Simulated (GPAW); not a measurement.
# Quasiparticle gap of HgS (P3_221) in GPAW

Wanted: ground state, empty states, screening and self-energy for HgS (P3_221).

Main program and level: GPAW 26.7.0; PBE and many-body steps on it, plane waves.

This is a report of a sequence of runs, with most program output left out.

### Step 1. Starting point

The structure is trigonal, space group P3_221 (No. 154). The conventional cell has a = 4.431 Å, b = 4.431 Å, c = 9.746 Å, α = 90.00°, β = 90.00°, γ = 120.00°. Hg has 2 S at 2.39 Å nearest. S has 2 Hg at 2.39 Å nearest. Farther neighbours and most contacts between anions are not listed.

The cell and positions are those that the Materials Project relaxed with its own functionals (PBE, PBE+U or r2SCAN), kept fixed. Spin-orbit coupling is left out unless a step names it.

### Step 2. Ground state

This step: GPAW 26.7.0; DFT, PBE, plane waves, PAW.

The ground-state density comes first.

File run.py:

```python
import json
import numpy as np
from gpaw.mpi import world
from ase import Atoms
from gpaw import GPAW, PW, FermiDirac

atoms = Atoms(['Hg', 'Hg', 'Hg', 'S', 'S', 'S'],
    cell=[[4.4307081365, 0.0000000000, 0.0000000000],
      [-2.2153540683, 3.8371058030, 0.0000000000],
      [0.0000000000, 0.0000000000, 9.7455910000]],
    scaled_positions=[[0.2415500000, 0.0000000000, 0.6666666667],
      [0.7584500000, 0.7584500000, 0.0000000000],
      [0.0000000000, 0.2415500000, 0.3333333333],
      [0.5434880000, 0.0000000000, 0.1666666667],
      [0.4565120000, 0.4565120000, 0.5000000000],
      [0.0000000000, 0.5434880000, 0.8333333333]],
    pbc=(True, True, True))
calc = GPAW(mode=PW(450),
    xc='PBE',
    kpts={'size': (6, 6, 4), 'gamma': True},
    occupations=FermiDirac(0.001),
    nbands=-9,
    convergence={'density': 1e-6, 'bands': -3},
    maxiter=100,
    txt='gs.txt')
atoms.calc = calc
res = {'energy': atoms.get_potential_energy()}
kpts = calc.get_ibz_k_points()
res['kpts'] = kpts
res['eigenvalues'] = [calc.get_eigenvalues(kpt=k) for k in range(len(kpts))]
res['n_electrons'] = calc.get_number_of_electrons()
calc.write('gs.gpw')

if world.rank == 0:
    with open('result.json', 'w') as f:
        json.dump(res, f, default=lambda x: x.tolist())
```

Command:

```
$ mpirun -n 8 gpaw python run.py
```

Wall time 14 s (8 MPI ranks of AMD EPYC 9B45 (Zen 5), shared host); peak memory 1.8 GiB.

Numbers from this step:

```
total energy               : -15.98 eV
gap                        : 1.697 eV
k of the valence top       : 0, 0, 0.25
k of the conduction bottom : 0, 0, 0
least direct gap           : 1.723 eV
```

The gap is indirect, with the least direct gap 0.03 eV higher.

### Step 3. Bands along the symmetry lines

The cheap functional maps the bands first; the places of the edges decide which points the dearer methods must see.

File run.py:

```python
import json
import numpy as np
from gpaw.mpi import world
from gpaw import GPAW

path = [[0.000000, 0.000000, 0.000000],
    [0.062500, 0.000000, 0.000000],
    [0.125000, 0.000000, 0.000000],
    [0.187500, 0.000000, 0.000000],
    [0.250000, 0.000000, 0.000000],
    [0.312500, 0.000000, 0.000000],
    [0.375000, 0.000000, 0.000000],
    [0.437500, 0.000000, 0.000000],
    [0.500000, 0.000000, 0.000000],
    [0.479167, 0.041667, 0.000000],
    [0.458333, 0.083333, 0.000000],
    [0.437500, 0.125000, 0.000000],
    [0.416667, 0.166667, 0.000000],
    [0.395833, 0.208333, 0.000000],
    [0.375000, 0.250000, 0.000000],
    [0.354167, 0.291667, 0.000000],
    [0.333333, 0.333333, 0.000000],
    [0.291667, 0.291667, 0.000000],
    [0.250000, 0.250000, 0.000000],
    [0.208333, 0.208333, 0.000000],
    [0.166667, 0.166667, 0.000000],
    [0.125000, 0.125000, 0.000000],
    [0.083333, 0.083333, 0.000000],
    [0.041667, 0.041667, 0.000000],
    [0.000000, 0.000000, 0.000000],
    [0.000000, 0.000000, 0.062500],
    [0.000000, 0.000000, 0.125000],
    [0.000000, 0.000000, 0.187500],
    [0.000000, 0.000000, 0.250000],
    [0.000000, 0.000000, 0.312500],
    [0.000000, 0.000000, 0.375000],
    [0.000000, 0.000000, 0.437500],
    [0.000000, 0.000000, 0.500000],
    [0.062500, 0.000000, 0.500000],
    [0.125000, 0.000000, 0.500000],
    [0.187500, 0.000000, 0.500000],
    [0.250000, 0.000000, 0.500000],
    [0.312500, 0.000000, 0.500000],
    [0.375000, 0.000000, 0.500000],
    [0.437500, 0.000000, 0.500000],
    [0.500000, 0.000000, 0.500000],
    [0.479167, 0.041667, 0.500000],
    [0.458333, 0.083333, 0.500000],
    [0.437500, 0.125000, 0.500000],
    [0.416667, 0.166667, 0.500000],
    [0.395833, 0.208333, 0.500000],
    [0.375000, 0.250000, 0.500000],
    [0.354167, 0.291667, 0.500000],
    [0.333333, 0.333333, 0.500000],
    [0.291667, 0.291667, 0.500000],
    [0.250000, 0.250000, 0.500000],
    [0.208333, 0.208333, 0.500000],
    [0.166667, 0.166667, 0.500000],
    [0.125000, 0.125000, 0.500000],
    [0.083333, 0.083333, 0.500000],
    [0.041667, 0.041667, 0.500000],
    [0.000000, 0.000000, 0.500000],
    [0.500000, 0.000000, 0.500000],
    [0.500000, 0.000000, 0.437500],
    [0.500000, 0.000000, 0.375000],
    [0.500000, 0.000000, 0.312500],
    [0.500000, 0.000000, 0.250000],
    [0.500000, 0.000000, 0.187500],
    [0.500000, 0.000000, 0.125000],
    [0.500000, 0.000000, 0.062500],
    [0.500000, -0.000000, 0.000000],
    [0.333333, 0.333333, 0.500000],
    [0.333333, 0.333333, 0.437500],
    [0.333333, 0.333333, 0.375000],
    [0.333333, 0.333333, 0.312500],
    [0.333333, 0.333333, 0.250000],
    [0.333333, 0.333333, 0.187500],
    [0.333333, 0.333333, 0.125000],
    [0.333333, 0.333333, 0.062500],
    [0.333333, 0.333333, 0.000000]]
calc = GPAW('gs.gpw').fixed_density(kpts=path,
    symmetry='off',
    nbands=46,
    convergence={'bands': 42},
    txt='bands.txt')
res = {}
kpts = calc.get_ibz_k_points()
res['kpts'] = kpts
res['eigenvalues'] = [calc.get_eigenvalues(kpt=k) for k in range(len(kpts))]
res['n_electrons'] = calc.get_number_of_electrons()

if world.rank == 0:
    with open('result.json', 'w') as f:
        json.dump(res, f, default=lambda x: x.tolist())
```

Command:

```
$ mpirun -n 8 gpaw python run.py
```

Elapsed: 15 s, on 8 MPI ranks; peak memory 2 GiB.

Numbers from this step:

```yaml
gap: 1.696 eV
k_of_the_valence_top: 0, 0, 0.3125
k_of_the_conduction_bottom: 0, 0, 0
least_direct_gap: 1.723 eV
```

The gap is 1.696 eV, −0.001 eV from the run before at this level.

The electronic bands at the labelled points (eV, zero at the top of the highest filled band):

```
    point  band 33  band 34  band 35  band 36  band 37  band 38  band 39  band 40
        Γ    -1.21    -0.12    -0.03    -0.03     1.70     3.45     3.45     4.73
  halfway    -1.27    -0.77    -0.39    -0.16     2.49     3.32     3.86     4.02
        M    -1.56    -0.75    -0.53    -0.40     2.30     3.20     3.34     3.55
  halfway    -1.57    -0.76    -0.65    -0.58     2.53     3.12     3.54     4.18
        K    -2.13    -0.80    -0.58    -0.58     2.90     3.04     3.04     5.23
  halfway    -1.34    -0.74    -0.74    -0.18     2.75     3.25     3.74     4.49
        Γ    -1.21    -0.12    -0.03    -0.03     1.70     3.45     3.45     4.73
  halfway    -1.17    -0.08    -0.06     0.00     1.93     3.11     3.33     4.60
        A    -1.13    -0.08    -0.02    -0.02     2.49     2.49     3.21     4.63
  halfway    -1.24    -0.62    -0.43    -0.20     2.68     2.96     3.79     4.11
        L    -1.45    -1.36    -0.45    -0.44     2.40     3.10     3.32     4.07
  halfway    -1.68    -1.34    -0.78    -0.43     2.74     3.11     3.82     4.05
        H    -1.73    -1.31    -1.31    -0.50     3.11     3.49     3.49     4.89
  halfway    -1.30    -0.66    -0.54    -0.33     2.75     3.01     3.78     4.58
        A    -1.13    -0.08    -0.02    -0.02     2.49     2.49     3.21     4.63
jump to L    -1.45    -1.36    -0.45    -0.44     2.40     3.10     3.32     4.07
  halfway    -1.53    -1.02    -0.52    -0.41     2.52     2.79     3.49     3.83
        M    -1.56    -0.75    -0.53    -0.40     2.30     3.20     3.34     3.55
jump to H    -1.73    -1.31    -1.31    -0.50     3.11     3.49     3.49     4.89
  halfway    -1.89    -1.01    -1.01    -0.45     3.01     3.15     3.34     5.07
        K    -2.13    -0.80    -0.58    -0.58     2.90     3.04     3.04     5.23
```

### Step 4. Empty states on the mesh, 3×3×2 mesh, 143 bands

The sums over transitions need many empty states on a uniform mesh; this step solves for them.

File run.py:

```python
import json
import numpy as np
from gpaw.mpi import world
from gpaw import GPAW

calc = GPAW('gs.gpw').fixed_density(kpts={'size': (3, 3, 2), 'gamma': True},
    nbands=166,
    convergence={'bands': 143},
    txt='nscf.txt')
calc.write('full.gpw', mode='all')
res = {}
kpts = calc.get_ibz_k_points()
res['kpts'] = kpts
res['eigenvalues'] = [calc.get_eigenvalues(kpt=k) for k in range(len(kpts))]
res['n_electrons'] = calc.get_number_of_electrons()

if world.rank == 0:
    with open('result.json', 'w') as f:
        json.dump(res, f, default=lambda x: x.tolist())
```

Command:

```
$ mpirun -n 8 gpaw python run.py
```

Run time: 10 s. Hardware: 8 MPI ranks; peak memory 2 GiB.

This step gave:

* gap: 1.712 eV
* k of the valence top: 0, 0, 0.5
* k of the conduction bottom: 0, 0, 0
* least direct gap: 1.723 eV
* k points computed: 8
* lowest point of the top converged band, above the valence top: 38.19 eV

On this mesh the gap is 1.712 eV.

### Step 5. Screening and self-energy, 3×3×2 mesh, 133 bands, screening to 50 eV

G0W0 replaces the xc potential by the self-energy, built once from these orbitals. Only a window of levels is corrected, while the sums run over the empty bands that the input names.

This step: G0W0 on PBE, plane waves, PAW.

File run.py:

```python
import json
import numpy as np
from gpaw.mpi import world
from gpaw.response.g0w0 import G0W0

gw = G0W0('full.gpw',
    filename='gw',
    kpts=[0, 1],
    bands=(34, 38),
    ecut=50,
    nbands=133,
    integrate_gamma='WS',
    ppa=True)
gw.calculate()
res = {mode: {k: v for k, v in r.items() if k != 'sigma_eskwn'}
       for mode, r in gw.all_results.items()}

if world.rank == 0:
    with open('result.json', 'w') as f:
        json.dump(res, f, default=lambda x: x.tolist())
```

Command:

```
$ mpirun -n 8 gpaw python run.py
```

The job ended after 16 s (8 MPI ranks; peak memory 3.1 GiB; 2 min of CPU time).

Numbers from this step:

```
G0W0 gap on the points computed              : 2.737 eV
least direct G0W0 gap on the computed points : 2.741 eV
Z at the valence top                         : 0.7775
Z at the conduction bottom                   : 0.8021
starting gap on the mesh                     : 1.712 eV
k of the valence top                         : 0, 0, 0.5
k of the conduction bottom                   : 0, 0, 0
```

The gap on the mesh goes from 1.71 eV to 2.74 eV, a correction of +1.03 eV.

Limits: finite bands, cutoff and mesh; no spin-orbit coupling; coarse k mesh. v1 is the top filled band, c1 the lowest empty one. The levels before and after the correction (eV, zero at the valence-band top of each column):

```
           conduction bottom  valence top
Kohn-Sham               1.71         0.00
     G0W0               2.74         0.00
```

```
                     level  energy (eV)
Kohn-Sham          Γ v2-v1       -0.011
Kohn-Sham             Γ c1        1.712
Kohn-Sham             Γ c2        3.468
Kohn-Sham  (0 0 0.5) v2-v1        0.000
Kohn-Sham  (0 0 0.5) c1-c2        2.507
     G0W0          Γ v2-v1       -0.004
     G0W0             Γ c1        2.737
     G0W0             Γ c2        4.414
     G0W0  (0 0 0.5) v2-v1        0.000
     G0W0  (0 0 0.5) c1-c2        3.654
```

### Step 6. Where the time went

Times are wall times on 8 MPI ranks of AMD EPYC 9B45 (Zen 5), shared host, good to a factor of about two.

```
                          step  time  share  memory (GiB)
                  ground state  14 s   25 %           1.8
bands along the symmetry lines  15 s   28 %             2
      empty states on the mesh  10 s   19 %           2.0
     screening and self-energy  16 s   29 %           3.1
```

### Step 7. Summary of results

```json
{"PBE gap": "1.70 eV, indirect (only 27 meV under the direct gap)", "G0W0 gap on the mesh": "2.74 eV", "GW settings": "3×3×2 mesh, 133 bands, screening to 50 eV, Godby-Needs plasmon pole", "known limits": "not at the basis limit; no spin-orbit coupling; coarse k mesh"}
```

What this shows: G0W0 moves the gap on the mesh from 1.71 eV to 2.74 eV (+1.03 eV), with Z of 0.78 and 0.80 at the edges. Only 2 of the mesh's irreducible points were corrected, so a valley elsewhere could overtake. Bands and cutoff are finite, so the gap is not at the basis limit. The miss can reach some tenths of an eV and take either sign; the mesh is an error of its own. These stock PAW sets were not made for GW. In the G0W0 run levels were corrected at 2 k points alone, so a gap called «on the mesh» is the least over those, and an edge elsewhere would be missed. The 3×3×2 mesh is coarse for this cell, which bears on the long-range parts of exchange and screening. The many-body steps are scalar-relativistic: spin-orbit coupling is not in them.

[Paths, hosts, dates, memory and timing lines, banners, echoed tables and standing remarks are left out of the program output.]

[Logs are printed without paths, hosts, clocks, repeated set-up lines and the standing remarks that a program may print on its own settings, such as how far it seeks lower states.]

[Runs of the session that timed out or met a known fault of the program may be left out.]

[Hosts, paths, dates, database ids (printed as entryN), source tags and the programs' standing remarks are cut or masked in the printed files.]
